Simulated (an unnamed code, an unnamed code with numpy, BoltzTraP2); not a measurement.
# CSO: band edges, effective masses and transport, part 5 of 6

Wanted: the gap, valleys, effective masses and constant-relaxation-time transport of CSO.

unnamed code; DFT PBEsol, scalar-relativistic, plane waves, PAW.

So far. Step 6 (Bands over the whole zone): On this path the gap is indirect, 4.85 eV, with the valence top at L and the conduction bottom between Γ and F. The least direct gap is 5.00 eV. Step 9 (Curvature at the band edges): The refined gap is 4.839 eV, 26 meV under the value on the ground-state mesh, which misses an extremum.

### 10. Transport from the interpolated bands (continued)

Rigid bands, constant relaxation time; rows that the mesh does not resolve are left out; y agrees with x. Transport, by row, the first 40 of 48 rows:

```
T (K)  doping (cm^-3, + holes)  mu - E_VBM (eV)  S x (uV/K)  S z (uV/K)  sigma/tau x (1/(Ω m s))  sigma/tau z (1/(Ω m s))  kappa_e/tau x (W/(m K s))  kappa_e/tau z (W/(m K s))  S² sigma/tau x (W/(m K² s))  S² sigma/tau z (W/(m K² s))  R_H, B along z (cm³/C)  Lorenz number (1e-8 V²/K²)  conductivity mass (m_e)  minority/majority carriers  mean S with tau ~ 1/DOS (uV/K)
  300                 -1.00e21            4.872      -154.9      -201.6                  4.99e18                  1.59e19                    3.15e13                    1.14e14                      1.20e11                      6.46e11                -0.00463                        2.28                     3.27                    1.60e-82                           -95.7
  300                 -3.00e20             4.83      -237.7      -280.9                  1.74e18                  4.93e18                    9.77e12                    3.63e13                      9.82e10                      3.89e11                 -0.0167                        2.21                     3.02                    2.60e-81                          -184.9
  300                 -1.00e20            4.799      -326.9      -367.6                  6.07e17                  1.67e18                    3.25e12                    1.22e13                      6.49e10                      2.25e11                 -0.0508                        2.16                     2.93                    2.60e-80                          -276.5
  300                 -3.00e19            4.766      -428.8      -468.5                  1.85e17                  5.04e17                    9.72e11                    3.66e12                      3.41e10                      1.11e11                   -0.17                        2.14                      2.9                    3.10e-79                          -379.2
  300                 -1.00e19            4.738      -522.9      -562.3                  6.20e16                  1.68e17                    3.24e11                    1.22e12                      1.70e10                      5.32e10                  -0.511                        2.13                     2.89                    2.80e-78                          -473.6
  300                 -3.00e18            4.706      -626.5      -665.8                  1.86e16                  5.05e16                    9.71e10                    3.66e11                       7.32e9                      2.24e10                    -1.7                        2.13                     2.89                    3.10e-77                          -577.2
  300                 -1.00e18            4.678      -721.1      -760.4                  6.22e15                  1.68e16                    3.24e10                    1.22e11                       3.23e9                       9.74e9                   -5.11                        2.12                     2.89                    2.80e-76                          -671.9
  300                 -1.00e17            4.618      -919.5      -958.7                  6.22e14                  1.68e15                     3.24e9                    1.22e10                       5.26e8                       1.55e9                   -51.1                        2.12                     2.89                    2.80e-74                          -870.3
  300                  1.00e17           0.2402       992.7        1031                  5.61e14                  3.40e14                     2.30e9                     1.87e9                       5.53e8                       3.61e8                    58.3                        1.48                     5.79                    2.80e-74                           949.8
  300                  1.00e18           0.1807       794.3       832.2                  5.61e15                  3.40e15                    2.30e10                    1.87e10                       3.54e9                       2.35e9                    5.83                        1.48                     5.79                    2.80e-76                           751.4
  300                  3.00e18           0.1523       699.6       737.5                  1.68e16                  1.02e16                    6.90e10                    5.61e10                       8.23e9                       5.54e9                    1.94                        1.48                     5.79                    3.10e-77                           656.7
  300                  1.00e19           0.1211       595.9       633.8                  5.60e16                  3.40e16                    2.30e11                    1.87e11                      1.99e10                      1.36e10                   0.583                        1.48                     5.79                    2.80e-78                             553
  300                  3.00e19           0.0925       501.4       539.3                  1.68e17                  1.02e17                    6.89e11                    5.61e11                      4.22e10                      2.96e10                   0.194                        1.48                     5.79                    3.10e-79                           458.5
  300                  1.00e20           0.0608       398.1         436                  5.58e17                  3.40e17                    2.29e12                    1.87e12                      8.83e10                      6.47e10                  0.0583                        1.48                     5.81                    2.70e-80                           355.4
  300                  3.00e20           0.0309       304.6       342.5                  1.65e18                  1.02e18                    6.85e12                    5.65e12                      1.53e11                      1.20e11                  0.0194                        1.49                     5.86                    2.90e-81                           262.6
  300                  1.00e21          -0.0056       204.8       242.6                  5.28e18                  3.46e18                    2.24e13                    1.91e13                      2.22e11                      2.03e11                 0.00581                        1.52                     6.03                    2.10e-82                           164.7
  600                 -1.00e21            4.816      -253.5      -280.6                  3.76e18                  1.50e19                    3.67e13                    1.33e14                      2.42e11                      1.18e12                -0.00255                        1.53                     3.76                    1.20e-40                          -206.9
  600                 -3.00e20            4.749      -350.6      -381.1                  1.19e18                  4.54e18                    1.15e13                    4.12e13                      1.46e11                      6.59e11                 -0.0104                        1.55                     3.67                    1.50e-39                          -300.6
  600                 -1.00e20             4.69      -443.1      -474.6                  4.02e17                  1.52e18                    3.87e12                    1.39e13                      7.89e10                      3.42e11                 -0.0328                        1.55                     3.64                    1.40e-38                          -392.4
  600                 -3.00e19            4.628      -546.1      -577.9                  1.21e17                  4.56e17                    1.17e12                    4.18e12                      3.62e10                      1.52e11                  -0.111                        1.55                     3.63                    1.50e-37                          -495.1
  600                 -1.00e19            4.571      -640.6      -672.5                  4.05e16                  1.52e17                    3.89e11                    1.39e12                      1.66e10                      6.88e10                  -0.335                        1.55                     3.63                    1.40e-36                          -589.5
  600                 -3.00e18            4.508      -744.3      -776.2                  1.22e16                  4.56e16                    1.17e11                    4.18e11                       6.73e9                      2.75e10                   -1.12                        1.55                     3.63                    1.50e-35                          -693.2
  600                 -1.00e18            4.452      -838.9      -870.8                  4.05e15                  1.52e16                    3.90e10                    1.40e11                       2.85e9                      1.15e10                   -3.36                        1.55                     3.63                    1.40e-34                          -787.8
  600                 -1.00e17            4.332       -1037       -1069                  4.05e14                  1.52e15                     3.90e9                    1.40e10                       4.36e8                       1.74e9                   -33.6                        1.55                     3.63                    1.40e-32                          -986.2
  600                  1.00e17           0.5391        1062        1112                  3.78e14                  3.26e14                     2.30e9                     3.06e9                       4.27e8                       4.04e8                    60.7                        1.18                     7.81                    1.40e-32                            1038
  600                  1.00e18           0.4201       863.6       913.8                  3.78e15                  3.26e15                    2.30e10                    3.06e10                       2.82e9                       2.72e9                    6.07                        1.18                     7.81                    1.40e-34                           839.8
  600                  3.00e18           0.3633       768.9       819.1                  1.13e16                  9.79e15                    6.89e10                    9.18e10                       6.71e9                       6.57e9                    2.02                        1.18                     7.81                    1.50e-35                           745.1
  600                  1.00e19            0.301       665.2       715.4                  3.78e16                  3.26e16                    2.30e11                    3.06e11                      1.67e10                      1.67e10                   0.607                        1.18                     7.81                    1.40e-36                           641.4
  600                  3.00e19           0.2441       570.6       620.8                  1.13e17                  9.79e16                    6.89e11                    9.18e11                      3.69e10                      3.77e10                   0.202                        1.18                     7.82                    1.50e-37                           546.8
  600                  1.00e20           0.1815       466.9       517.1                  3.76e17                  3.26e17                    2.29e12                    3.06e12                      8.21e10                      8.72e10                  0.0606                        1.18                     7.83                    1.40e-38                           443.3
  600                  3.00e20           0.1237       372.5       422.8                  1.12e18                  9.78e17                    6.86e12                    9.19e12                      1.55e11                      1.75e11                  0.0202                        1.19                     7.89                    1.50e-39                           349.5
  600                  1.00e21           0.0581       269.6       320.1                  3.61e18                  3.25e18                    2.26e13                    3.07e13                      2.63e11                      3.33e11                 0.00598                        1.21                     8.07                    1.20e-40                           248.5
  900                 -1.00e21            4.746        -296      -311.6                  3.17e18                  1.37e19                    3.42e13                    1.40e14                      2.78e11                      1.33e12                -4.13e-4                        1.16                     4.22                    1.70e-26                          -270.2
  900                 -3.00e20            4.648      -397.7      -414.9                  9.75e17                  4.14e18                    1.05e13                    4.25e13                      1.54e11                      7.12e11                -0.00279                        1.16                     4.17                    1.90e-25                          -368.8
  900                 -1.00e20            4.562      -491.7      -509.5                  3.28e17                  1.38e18                    3.53e12                    1.42e13                      7.92e10                      3.59e11                 -0.0096                        1.16                     4.15                    1.80e-24                          -461.9
  900                 -3.00e19            4.468      -595.3      -613.2                  9.85e16                  4.15e17                    1.06e12                    4.27e12                      3.49e10                      1.56e11                 -0.0335                        1.16                     4.14                    2.00e-23                          -565.1
  900                 -1.00e19            4.383      -689.9      -707.8                  3.29e16                  1.38e17                    3.55e11                    1.42e12                      1.56e10                      6.93e10                  -0.102                        1.16                     4.14                    1.80e-22                          -659.7
  900                 -3.00e18            4.289      -793.6      -811.6                  9.86e15                  4.15e16                    1.06e11                    4.27e11                       6.21e9                      2.73e10                   -0.34                        1.16                     4.14                    2.00e-21                          -763.3
  900                 -1.00e18            4.204      -888.3      -906.2                  3.29e15                  1.38e16                    3.55e10                    1.42e11                       2.59e9                      1.14e10                   -1.02                        1.16                     4.14                    1.80e-20                            -858
  900                 -1.00e17            4.025       -1087       -1105                  3.29e14                  1.38e15                     3.55e9                    1.42e10                       3.88e8                       1.69e9                   -10.2                        1.16                     4.14                    1.80e-18                           -1056
```

Mean of the diagonal. Seebeck coefficient against p-type doping:

```
p-type doping (cm^-3)  300 K (μV/K)  600 K (μV/K)  900 K (μV/K)
               1.0e17          1005          1079          1112
               1.0e18           807           880           913
               3.0e18           712           786           819
               1.0e19           609           682           715
               3.0e19           514           587           620
               1.0e20           411           484           516
               3.0e20           317           389           422
               1.0e21           217           286           318
```

The density of states has structure finer than the step of the table below, so its rows give means over 0.25 eV, whole bins alone (the curve runs from -1.5 to 6.3 eV). Peaks (eV: height): -0.220: 11.6, -0.140: 12.7, 4.980: 7.48.

The density of states by energy, zero at the valence-band maximum; means over each step:

```
energy (eV)  density of states (states/eV/cell)
      -0.75                                   0
      -0.50                                3.37
      -0.25                                9.49
       0.00                                3.14
       0.25                                   0
       0.50                                   0
       0.75                                   0
       1.00                                   0
       1.25                                   0
       1.50                                   0
       1.75                                   0
       2.00                                   0
       2.25                                   0
       2.50                                   0
       2.75                                   0
       3.00                                   0
       3.25                                   0
       3.50                                   0
       3.75                                   0
       4.00                                   0
       4.25                                   0
       4.50                                   0
       4.75                               0.199
       5.00                                6.10
       5.25                                5.45
       5.50                                3.59
       5.75                               0.730
       6.00                               0.127
```

Settings: bands on 18×18×18 points, 3345 star functions (5 a point), sums on 96×96×96; no shift of the gap.

The thermal density-of-states mass of electrons, 7.3 mₑ, agrees with 6.6 mₑ from the curvature and the valley count.

(Continued in part 6 of 6.)

Source: calculation with the unnamed code with numpy.

Wall times in the study that this comes from, which may hold more runs than are used here (CSO, 3 atoms), all on 2 threads of Arm Neoverse V2, shared host:

| program | run | level | k-mesh | cutoff | dense mesh | runs | wall time |
| --- | --- | --- | --- | --- | --- | --- | --- |
| unnamed code | SCF | PBEsol | 6×6×6 | 420 eV | – | 1 | 1.4 s |
| unnamed code | cell relaxation | PBEsol | 6×6×6 | 420 eV | – | 3 | 6.2 to 19 s each |
| unnamed code | SCF, dense-mesh levels and bands, from a saved state | PBEsol | 6×6×6 | 420 eV | 18×18×18 | 1 | 20 s |
| unnamed code | SCF and states at listed k-points, from a saved state | PBEsol | 6×6×6 | 420 eV | – | 3 | 2.3 to 6.8 s each |
| BoltzTraP2 | BoltzTraP2 interpolation and integration | PBEsol | – | – | 18×18×18 | 1 | 4.8 s |
| unnamed code | relaxation of atoms and states at listed k-points | PBEsol | 6×6×6 | 420 eV | – | 6 | 7.2 to 8.4 s each |
| unnamed code | DFPT phonons | PBEsol | 6×6×6 | 420 eV | – | 1 | 23 s |
| unnamed code | SCF | – | 6×6×6 | 500 eV | – | 1 | 4.2 s |
| unnamed code | SCF, dense-mesh levels and bands, from a saved state | – | 6×6×6 | 500 eV | 12×12×12 | 1 | 16 s |
| unnamed code | SCF and states at listed k-points, from a saved state | – | 6×6×6 | 500 eV | – | 3 | 4.6 to 13 s each |
| BoltzTraP2 | BoltzTraP2 interpolation and integration | – | – | – | 12×12×12 | 1 | 3.3 s |
| unnamed code | SCF | LDA | 6×6×6 | 420 eV | – | 1 | 1.7 s |
| unnamed code | SCF, dense-mesh levels and bands, from a saved state | LDA | 6×6×6 | 420 eV | 18×18×18 | 1 | 20 s |
| unnamed code | SCF and states at listed k-points, from a saved state | LDA | 6×6×6 | 420 eV | – | 3 | 2.2 to 6.7 s each |
| BoltzTraP2 | BoltzTraP2 interpolation and integration | LDA | – | – | 18×18×18 | 1 | 5.5 s |

[Launcher and loader lines and one remark on files are left out of these logs.]

[Logs are printed without paths, hosts, clocks, repeated set-up lines and the standing remarks that a program may print on its own settings, such as how far it seeks lower states.]

[Hosts, paths, dates, database ids (printed as entryN), source tags and the programs' standing remarks are cut or masked in the printed files.]
